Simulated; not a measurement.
## Preparing CsCaBr3 (Pm-3m) as a host crystal

Aim: the runs on the perfect crystal CsCaBr3 (Pm-3m) that a defect calculation needs first.

Method: plane-wave PAW DFT, PBEsol; relaxation of the host's cell and atoms; PAW set soft_1, in the first sound run; inputs show where later runs differ.

## 1. Set-up

The structure is cubic, space group Pm-3m (No. 221). Conventional cell: a = 5.709 Å, b = 5.709 Å, c = 5.709 Å, α = 90.00°, β = 90.00°, γ = 90.00°. Cs has 12 Br at 4.04 Å nearest. Ca has 6 Br at 2.85 Å nearest. Nearest to Br lie 2 Ca at 2.85 Å and 4 Cs at 4.04 Å. Farther neighbours and most contacts between anions are not listed.

## 2. Host cell relaxation

Cell and atoms are relaxed together, until forces and stress fall under their thresholds.

cell/input.yaml reads:

```yaml
crystal:
  lattice:
    - [5.7086657, 0.0, 0.0]
    - [0.0, 5.7086657, 0.0]
    - [0.0, 0.0, 5.7086657]
  atoms:
    - { symbol: Cs, position: [0.0, 0.0, 0.0] }
    - { symbol: Ca, position: [0.5, 0.5, 0.5] }
    - { symbol: Br, position: [0.5, 0.0, 0.5] }
    - { symbol: Br, position: [0.0, 0.5, 0.5] }
    - { symbol: Br, position: [0.5, 0.5, 0.0] }
basis:
  ecutwfc: 420
  xc_grid: 2
hamiltonian:
  xc: pbesol
  pseudopotentials: { kind: paw, paw: { folder: soft_1 }, xc_functional: pbe }
kpoints:
  mp_grid: { grid: [5, 5, 5] }
scf:
  occupations: { method: fixed }
  max_iter: 100
relax:
  f_tol: 0.005
  max_steps: 60
  cell: {}
output:
  forces: true
  stress: true
checkpoint:
  write: "../cell.run"
  compress: false
  write_wavefunctions: false
  write_every: 100000
```

Command:

```console
$ dft run input.yaml --threads 8 --pin off --max-ram 17899MiB --backend cpu --events-out ev --progress --plain --runs-dir out
```

Numbers of over 12 decimals in the logs are rounded to 6 here.

Log:

```text
[... repeated set-up lines and file paths are left out, and long positions are rounded to six places ...]
Engine: dft, x86_64-unknown-linux-gnu
Pseudopotentials: kind: paw
Pseudopotential: Cs, paw, valence charge 9, recommended cutoff 420 eV (normal), soft_1/Cs.paw
Pseudopotential: Ca, paw, valence charge 10, recommended cutoff 420 eV (normal), soft_1/Ca.paw
Pseudopotential: Br, paw, valence charge 7, recommended cutoff 420 eV (normal), soft_1/Br.paw
Functional definition: PBEsol
  exchange = pbesol_x
  correlation = pbesol_c
Crystal: 5 atoms, lattice volume = 186.039 Å³
Basis set: ecut = 420 eV, 3695 PW (Γ), exchange–correlation on 80×80×80 points (8 copies of the dense FFT grid, shifted against one another)
Bands: 25, of which v1, the nominal top of the filled ones, is band 20 counted from 1 (19 counted from 0)
Symmetry: 48 space group operations
Space group: Pm-3m (ITA 221), of the structure as read, at distance tolerance 5.7e-5 Å
k-points: 10 of 125
Non-local potential: Cs, projectors of the file, l = 0: 3, l = 1: 2, l = 2: 2, l = 3: 2
Non-local potential: Ca, projectors of the file, l = 0: 3, l = 1: 2, l = 2: 2
Non-local potential: Br, projectors of the file, l = 0: 2, l = 1: 2, l = 2: 2
PAW form: soft (Blöchl's): semilocal exchange-correlation on the pseudo side does not see the compensation charge
PAW frozen core: Cs, regenerated for the run's functional, and the local potential with it (the file was generated under x = pbe(κ = 0.804, μ = 0.219515), c = pbe(β = 0.066725))
PAW frozen core: Ca, regenerated for the run's functional, and the local potential with it (the file was generated under x = pbe(κ = 0.804, μ = 0.219515), c = pbe(β = 0.066725))
PAW frozen core: Br, regenerated for the run's functional, and the local potential with it (the file was generated under x = pbe(κ = 0.804, μ = 0.219515), c = pbe(β = 0.066725))
PAW one-centre angular grid: Cs, 194 points (default); XC on 64 Gauss nodes
PAW one-centre angular grid: Ca, 110 points (default); XC on 64 Gauss nodes
PAW one-centre angular grid: Br, 110 points (default); XC on 64 Gauss nodes
Initial density: superposition of atomic densities (chi_scale 0.1, normalization cell, long waves kept (reshape's long-wave potential 0.00 eV rms))
Initial wavefunctions: pseudopotential atomic-orbital guess
Functional: x = pbesol(κ = 0.804, μ = 0.123457), c = pbesol(β = 0.046)
SCF iter   1: F=—  HF=-15600.988303 eV  |F-HF|=—  |Δ(HF+E_count)|=         —  Δρ=3.77e-2  dr2=5.38e0  ethr=3.10e-3  ⟨swp⟩=6.3  Hψ=1161  notcnv=0  defer=25
preconditioner: auto → Resta (q_TF=auto, 2.112 Å⁻¹)  ε∞=3.9  [insulator: Δε(μ)=2.366 eV  Ē_g=8.730 eV  n_scr=26 (ndim 8)  ℏωp=14.9 eV  f_vac=0.001  ε∞_Penn≈3.9]
SCF iter   2: F=—  HF=-15599.244751 eV  |F-HF|=—  |Δ(HF+E_count)|=    1.74e0  Δρ=1.16e-2  dr2=5.49e-1  ethr=3.10e-3  ⟨swp⟩=4.2  Hψ=663  notcnv=0  defer=23
SCF iter   3: F=—  HF=-15599.046376 eV  |F-HF|=—  |Δ(HF+E_count)|=   1.98e-1  Δρ=4.81e-3  dr2=8.65e-2  ethr=1.37e-3  ⟨swp⟩=3.7  Hψ=470  notcnv=0  defer=24
SCF iter   4: F=—  HF=-15599.024997 eV  |F-HF|=—  |Δ(HF+E_count)|=   2.14e-2  Δρ=1.12e-3  dr2=3.30e-3  ethr=2.16e-4  ⟨swp⟩=3.4  Hψ=526  notcnv=0  defer=16
automatic band count: iteration 4 solves 24 bands in place of 25: the levels show a gap, and the empty bands left out lie too high to hold charge; the band table lists the bands solved (type scf.n_extra_bands for more)
SCF iter   5: F=—  HF=-15599.026375 eV  |F-HF|=—  |Δ(HF+E_count)|=   1.38e-3  Δρ=2.42e-4  dr2=1.62e-4  ethr=8.24e-6  ⟨swp⟩=4.1  Hψ=527  notcnv=0  defer=16
SCF iter   6: F=—  HF=-15599.026568 eV  |F-HF|=—  |Δ(HF+E_count)|=   1.93e-4  Δρ=4.27e-5  dr2=3.78e-6  ethr=4.04e-7  ⟨swp⟩=2.5  Hψ=407  notcnv=0  defer=17
SCF iter   7: F=—  HF=-15599.026620 eV  |F-HF|=—  |Δ(HF+E_count)|=   5.22e-5  Δρ=1.28e-5  dr2=5.13e-7  ethr=9.45e-9  ⟨swp⟩=2.2  Hψ=429  notcnv=0  defer=14
SCF iter   8: F=-15599.026622 eV  HF=-15599.026621 eV  |F-HF|=5.96e-8  |Δ(HF+E_count)|=   1.45e-6  Δρ=2.94e-6  dr2=3.07e-8  ethr=2.50e-10  ⟨swp⟩=4.9  Hψ=917  notcnv=0
SCF 1 converged in 8 iterations: F = -15599.026622 eV  dr2 = 3.07e-8
  greatest PAW one-centre occupation: 0.995 electrons in one spin orbital (limit 2), on the Ca atom at site 1 (counted from 0), in its partial waves of l = 0
relax step   1: F+E_penalty+E_count = -15599.02662150 eV  Δ(F+E_penalty+E_count) = +0.000e0 eV  max|allowed force component| = 4.824e-29 eV/Å  Δτ_max = 0.0000 Å  P = -0.744 GPa  Ω = 186.039 Å³  (8 SCF iters, dr2 threshold 1.00e-7 eV, accepted)
[... the SCF cycles and remarks between the steps are left out from here to the last step ...]
relax step   2: F+E_penalty+E_count = -15599.03915531 eV  Δ(F+E_penalty+E_count) = -1.253e-2 eV  max|allowed force component| = 1.337e-29 eV/Å  Δτ_max = 0.0000 Å  P = -0.364 GPa  Ω = 182.468 Å³  energy of the carried Pulay correction = +1.068e-4 eV  (5 SCF iters, dr2 threshold 5.00e-7 eV, accepted)
relax step   3: F+E_penalty+E_count = -15599.04278785 eV  Δ(F+E_penalty+E_count) = -3.633e-3 eV  max|allowed force component| = 4.786e-30 eV/Å  Δτ_max = 0.0000 Å  P = +0.027 GPa  Ω = 179.177 Å³  energy of the carried Pulay correction = +2.070e-4 eV  (5 SCF iters, dr2 threshold 3.31e-7 eV, accepted)
Initial wavefunctions: pseudopotential atomic-orbital guess (no wavefunctions were taken with the density)
iter 1 solved again at ethr=2.72e-7 eV; its pass at ethr=3.10e-3 eV (dr2=1.09e-4 eV) is discarded
SCF iter   1: F=—  HF=-15599.042525 eV  |F-HF|=—  |Δ(HF+E_count)|=         —  Δρ=1.91e-5  dr2=1.04e-7  ethr=2.72e-7  ⟨swp⟩=3.8  Hψ=1817  notcnv=0  defer=29
eigensolver tolerance schedule: the retry pair's looser diagonalisation over-reported the residual by 1045.83 of it (diagonalisation noise at 0.10 of the residual, at the tolerance the schedule requests for it); [...]
SCF iter   2: F=—  HF=-15599.042577 eV  |F-HF|=—  |Δ(HF+E_count)|=   5.24e-5  Δρ=9.85e-6  dr2=3.26e-8  ethr=2.60e-10  ⟨swp⟩=2.7  Hψ=485  notcnv=0  defer=27
SCF iter   3: F=—  HF=-15599.042577 eV  |F-HF|=—  |Δ(HF+E_count)|=   1.38e-7  Δρ=1.31e-6  dr2=2.16e-9  ethr=8.16e-11  ⟨swp⟩=2.0  Hψ=390  notcnv=0  defer=27
SCF iter   4: F=—  HF=-15599.042577 eV  |F-HF|=—  |Δ(HF+E_count)|=   3.27e-9  Δρ=5.38e-7  dr2=5.13e-10  ethr=5.41e-12  ⟨swp⟩=2.1  Hψ=350  notcnv=0  defer=27
SCF iter   5: F=-15599.042577 eV  HF=-15599.042577 eV  |F-HF|=6.00e-11  |Δ(HF+E_count)|=   1.23e-9  Δρ=1.02e-7  dr2=3.01e-11  ethr=1.00e-12  ⟨swp⟩=2.9  Hψ=1041  notcnv=0
SCF 4 converged in 5 iterations: F = -15599.042577 eV  dr2 = 3.01e-11
relax step   4: F+E_penalty+E_count = -15599.04257732 eV  Δ(F+E_penalty+E_count) = +2.105e-4 eV  max|allowed force component| = 7.442e-30 eV/Å  Δτ_max = 0.0000 Å  P = +0.027 GPa  Ω = 179.177 Å³  stress off target by 2.68e-2 GPa  SCF on the basis re-selected at this cell (its energy is not comparable with the rows above)  (5 SCF iters)
basis re-selected at this cell: Δ(F+E_penalty+E_count) = +2.105e-4 eV, ΔP = +0.000 GPa vs the last step (what re-selecting the basis moved, of the pressure what is left beyond the Pulay correction that the steps carried, after the strain that the cell walked [...]
SCF converged after 5 iterations
Free energy (F): -15599.042577 eV
Harris-Foulkes:  -15599.042577 eV  (|F-HF|=6.00e-11)
Internal energy: -15599.042577 eV  (E = F + TS)
E sigma→0 (E₀):  -15599.042577 eV
Fermi energy:    2.407360 eV
--- Per-component energies (eV) ---
  E_band       = -272.693166
  E_kinetic    = 795.494741
  E_local      = -1827.603298  (includes V_loc(G=0)·N_el)
  E_nonlocal   = 270.504777
  E_hartree    = 605.482074
  E_xc         = -891.591058
  E_vxc        = -625.366375  (∫ρ·V_xc dr)
  E_paw        = -12627.615795  (= ΣΔE_a)
  E_vpaw       = -96.687038  (= ΣTr[D̂ρ^β])
  E_aug_tail   = -0.000011  (compensation charges beyond the density's cutoff)
  E_ewald      = -1924.253779
  E_core_change = 0.539771  (= ΣΔE_core)
  E_smearing   = -0.000000  (= −TS)
  E_closure    = 0.000000  (closes the sum)
  Σ components = -15599.042577   (vs F -15599.042577, Δ=0.00e0)
--- Forces (eV/Å), atoms counted from 1 ---
  atom   1  Cs    -0.00000000     0.00000000    -0.00000000
  atom   2  Ca     0.00000000    -0.00000000     0.00000000
  atom   3  Br    -0.00000000     0.00000000     0.00000000
  atom   4  Br    -0.00000000    -0.00000000    -0.00000000
  atom   5  Br    -0.00000000     0.00000000     0.00000000
  max |Σ_I F_I| component: 4.86e-30 eV/Å
--- Stress (GPa, compression-positive) ---
        0.026830       0.000000       0.000000
        0.000000       0.026830      -0.000000
        0.000000      -0.000000       0.026830
  P = ⅓ Tr σ = 0.0268 GPa (0.268 kbar)
--- Relaxed structure (3 steps of the walk, 3 accepted, 1 SCFs on fresh bases) ---
  F+E_penalty+E_count = -15599.04257732 eV   max|allowed force component| = 7.442e-30 eV/Å   (the final SCF, on the basis selected at the relaxed cell)
  cell:  # Å, volume = 179.1773 Å³
    - [5.637601, 0, 0]
    - [0, 5.637601, 0]
    - [0, 0, 5.637601]
  atoms:
    - { symbol: Cs, position: [0, 0, 0] }
    - { symbol: Ca, position: [0.5, 0.5, 0.5] }
    - { symbol: Br, position: [0.5, 0, 0.5] }
    - { symbol: Br, position: [0, 0.5, 0.5] }
    - { symbol: Br, position: [0.5, 0.5, 0] }
```

Run time: 3.5 s. Hardware: 8 threads of AMD EPYC 9B14 (Zen 4), shared host; peak memory 0.65 GiB; 10 s of CPU time.

Relaxation path:

```
step  energy less that of the first step (eV)  largest force component (eV/Å)  pressure (GPa)  volume (Å³)
   1                                   0.0000                          0.0000           -0.74       186.04
   2                                  -0.0125                          0.0000           -0.36       182.47
   3                                  -0.0162                          0.0000            0.03       179.18
  4*                                  -0.0160                          0.0000            0.03       179.18
```

Relaxation steps marked * repeat the geometry before them on a plane-wave basis chosen anew for their cell, so energy and pressure can jump there.

Forces are held to the 48 operations that the run works with; a distortion that breaks them can't arise in this run.

```
conventional cell, symmetrised  before  after  change
                         a (Å)   5.709  5.638  -1.2 %
                         b (Å)   5.709  5.638  -1.2 %
                         c (Å)   5.709  5.638  -1.2 %
              volume (Å³/atom)   37.21  35.84  -3.7 %
```

The relaxed structure:

```xyz
5
Lattice="5.6376 0.0000 0.0000 0.0000 5.6376 0.0000 0.0000 0.0000 5.6376" Properties=species:S:1:pos:R:3 pbc="T T T"
Cs    0.0000    0.0000    0.0000
Ca    2.8188    2.8188    2.8188
Br    2.8188    0.0000    2.8188
Br    0.0000    2.8188    2.8188
Br    2.8188    2.8188    0.0000
```

This step gave:

```yaml
pressure: 0.02683 GPa
```

The relaxation ends with a pressure of 0.03 GPa.

## 3. Dielectric tensors of the host

The response to a uniform electric field gives the electronic dielectric tensor.

This step: plane-wave PAW DFPT, PBEsol; dielectric tensors, Born charges and zone-centre modes of the host; PAW set soft_1.

eps/input.yaml reads:

```yaml
crystal:
  lattice:
    - [5.6376010533, 0.0, 0.0]
    - [0.0, 5.6376010533, 0.0]
    - [0.0, 0.0, 5.6376010533]
  atoms:
    - { symbol: Cs, position: [0.0, 0.0, 0.0] }
    - { symbol: Ca, position: [0.5, 0.5, 0.5] }
    - { symbol: Br, position: [0.5, 0.0, 0.5] }
    - { symbol: Br, position: [0.0, 0.5, 0.5] }
    - { symbol: Br, position: [0.5, 0.5, 0.0] }
basis:
  ecutwfc: 420
hamiltonian:
  xc: pbesol
  pseudopotentials: { kind: paw, paw: { folder: soft_1 }, xc_functional: pbe }
kpoints:
  mp_grid: { grid: [4, 4, 4] }
scf:
  occupations: { method: fixed }
  max_iter: 100
phonons:
  method: dfpt
  dielectric: true
  rigid_motions: translations
```

Log:

```text
[...]
Crystal: 5 atoms, lattice volume = 179.177 Å³
Basis set: ecut = 420 eV, 3431 PW (Γ), exchange–correlation on 80×80×80 points (8 copies of the dense FFT grid, shifted against one another)
Bands: 25, of which v1, the nominal top of the filled ones, is band 20 counted from 1 (19 counted from 0)
Symmetry: 48 space group operations
k-points: 30 of 64 (irreducible under 2 space group operations, time reversal used)
[...]
SCF iter   1: F=—  HF=-15601.055920 eV  |F-HF|=—  |Δ(HF+E_count)|=         —  Δρ=3.89e-2  dr2=5.53e0  ethr=3.10e-3  ⟨swp⟩=6.9  Hψ=3798  notcnv=0  defer=72
[...]
SCF iter  10: F=-15599.042243 eV  HF=-15599.042243 eV  |F-HF|=3.09e-11  |Δ(HF+E_count)|=   1.02e-9  Δρ=1.05e-7  dr2=2.51e-11  ethr=1.00e-12  ⟨swp⟩=16.7  Hψ=5949  notcnv=0
SCF 1 converged in 10 iterations: F = -15599.042243 eV  dr2 = 2.51e-11
[...]
DFPT response loops at Γ: preconditioner auto → none (the input reference at scf.mixing.eps_inf says where Resta's filter doesn't serve); β = 0.50; Broyden in place of MSR1
── the response to a field inside a basis, on 4×4×4 k-points: an SCF that follows is theirs, and a resumed run solves both again ──
Bands: 21, of which v1, the nominal top of the filled ones, is band 20 counted from 1 (19 counted from 0)
k-points: 4 of 64
[...]
Eigensolver: Dense (4 Hₖ)
SCF iter   1: F=—  HF=-15599.033758 eV  |F-HF|=—  |Δ(HF+E_count)|=         —  Δρ=5.94e-5  dr2=1.77e-6  ethr=1.00e-1
[...]
SCF iter   3: F=-15599.033763 eV  HF=-15599.033763 eV  |F-HF|=3.60e-9  |Δ(HF+E_count)|=   1.55e-6  Δρ=1.43e-6  dr2=3.51e-9  ethr=1.33e-9
SCF 1 converged in 3 iterations: F = -15599.033763 eV  dr2 = 3.51e-9
[...]
SCF converged after 10 iterations
Free energy (F): -15599.042243 eV
[...]
Internal energy: -15599.042243 eV  (E = F + TS)
E sigma→0 (E₀):  -15599.042243 eV
Fermi energy:    2.473397 eV
[...]
--- Band table (eV; the first three rows and the last of 30) ---
[...]
[... further k-points left out ...]
--- Phonons (Γ-DFPT): 4 representative perturbations + reference, on 30 of 64 k-points (Σ response iterations 13) ---
  k mesh reduced under 2 symmetry operations, with k and −k counted as one. Each operation leaves every solved perturbation unchanged. A smaller set is not considered because the run solves the response to a homogeneous field
  ASR residual: 7.683e-5 → 0.000e0 eV/Å²; symmetrization residual: 4.754e-6 eV/Å²
  ASR residual per site (eV/Å²): 1.22e-5 8.87e-6 7.68e-5 7.68e-5 7.68e-5
  Γ frequencies (cm⁻¹): 0.00 0.00 0.00 28.68 28.68 28.68 36.25 36.25 36.25 68.71 68.71 68.71 207.45 207.45 207.45
  ε∞ (high-frequency dielectric tensor):
        3.149973    -0.000000    -0.000000
       -0.000000     3.149973     0.000000
       -0.000000     0.000000     3.149973
  ε⁰ (static dielectric tensor: ions relaxed, cell fixed):
       14.794485    -0.000000     0.000000
       -0.000000    14.794485    -0.000000
        0.000000    -0.000000    14.794485
  ε⁰ − ε∞ (ionic part):
       11.644512    -0.000000     0.000000
       -0.000000    11.644512    -0.000000
        0.000000    -0.000000    11.644512
  softest optical mode at Γ: 28.68 cm⁻¹; the repairs (sum rule, projections) moved no ω² at Γ by more than (0.86 cm⁻¹)²
  Born effective charges Z* (e; rows j = field, columns β = displacement):
    site 0:
         1.35495    0.00000    0.00000
        -0.00000    1.35495   -0.00000
        -0.00000    0.00000    1.35495
    site 1:
         2.47338   -0.00000    0.00000
        -0.00000    2.47338   -0.00000
        -0.00000    0.00000    2.47338
    site 2:
        -0.89368   -0.00000    0.00000
         0.00000   -2.04098    0.00000
        -0.00000    0.00000   -0.89368
    site 3:
        -2.04098   -0.00000    0.00000
         0.00000   -0.89368   -0.00000
        -0.00000    0.00000   -0.89368
    site 4:
        -0.89368    0.00000    0.00000
        -0.00000   -0.89368   -0.00000
         0.00000    0.00000   -2.04098
  Z* charge neutrality: 1.111e-2 e pre-enforcement
  solved inside a basis spanned on kpoints, on 4×4×4 k-points, its susceptibility summed on 8×8×8: ε∞ is read to err by 8.8e-3, Z* by 1.5e-2 e (field_mesh: kpoints solves on kpoints); Z* is corrected for what the basis lacks
  optical modes at Γ without the LO–TO term, one row a degenerate level:
      ω (cm⁻¹)  modes    IR ((D/Å)²/amu)
         28.68      3             1.9429
         36.25      3             0.0000
         68.71      3             1.2370
        207.45      3            13.3326
  optical modes at Γ + LO–TO along q̂ = [1.0000, 0.0000, 0.0000]:
      ω (cm⁻¹)  modes    IR ((D/Å)²/amu)
         28.68      2             1.2953
         36.25      3             0.0000
         45.28      1             0.1429
         68.71      2             0.8247
         79.17      1             0.3547
        207.45      2             8.8884
        247.11      1             5.0066
  optical modes at Γ + LO–TO along q̂ = [0.0000, 1.0000, 0.0000]:
      ω (cm⁻¹)  modes    IR ((D/Å)²/amu)
         28.68      2             1.2953
         36.25      3             0.0000
         45.28      1             0.1429
         68.71      2             0.8247
         79.17      1             0.3547
        207.45      2             8.8884
        247.11      1             5.0066
  optical modes at Γ + LO–TO along q̂ = [0.0000, 0.0000, 1.0000]:
      ω (cm⁻¹)  modes    IR ((D/Å)²/amu)
         28.68      2             1.2953
         36.25      3             0.0000
         45.28      1             0.1429
         68.71      2             0.8247
         79.17      1             0.3547
        207.45      2             8.8884
        247.11      1             5.0066
```

It took 15 s on 8 threads; peak memory 1.1 GiB; 90 s of CPU time.

Electronic dielectric tensor:

```
3.15 0.00 0.00
0.00 3.15 0.00
0.00 0.00 3.15
```

Static dielectric tensor:

```
14.79  0.00  0.00
 0.00 14.79  0.00
 0.00  0.00 14.79
```

The electronic dielectric tensor is isotropic, 3.15. The static dielectric tensor is isotropic, 14.79.

(Continued in part 2 of 3.)

[Logs are printed without paths, hosts, clocks, repeated set-up lines and the standing remarks that a program may print on its own settings, such as how far it seeks lower states.]

[Hosts, paths, dates, database ids (printed as entryN), source tags and the programs' standing remarks are cut or masked in the printed files.]

[Runs of the host that timed out are not shown.]

[For some hosts the program warned that the k-mesh of the response run may be too coarse for force constants and the static dielectric constant; such warnings are not always shown.]
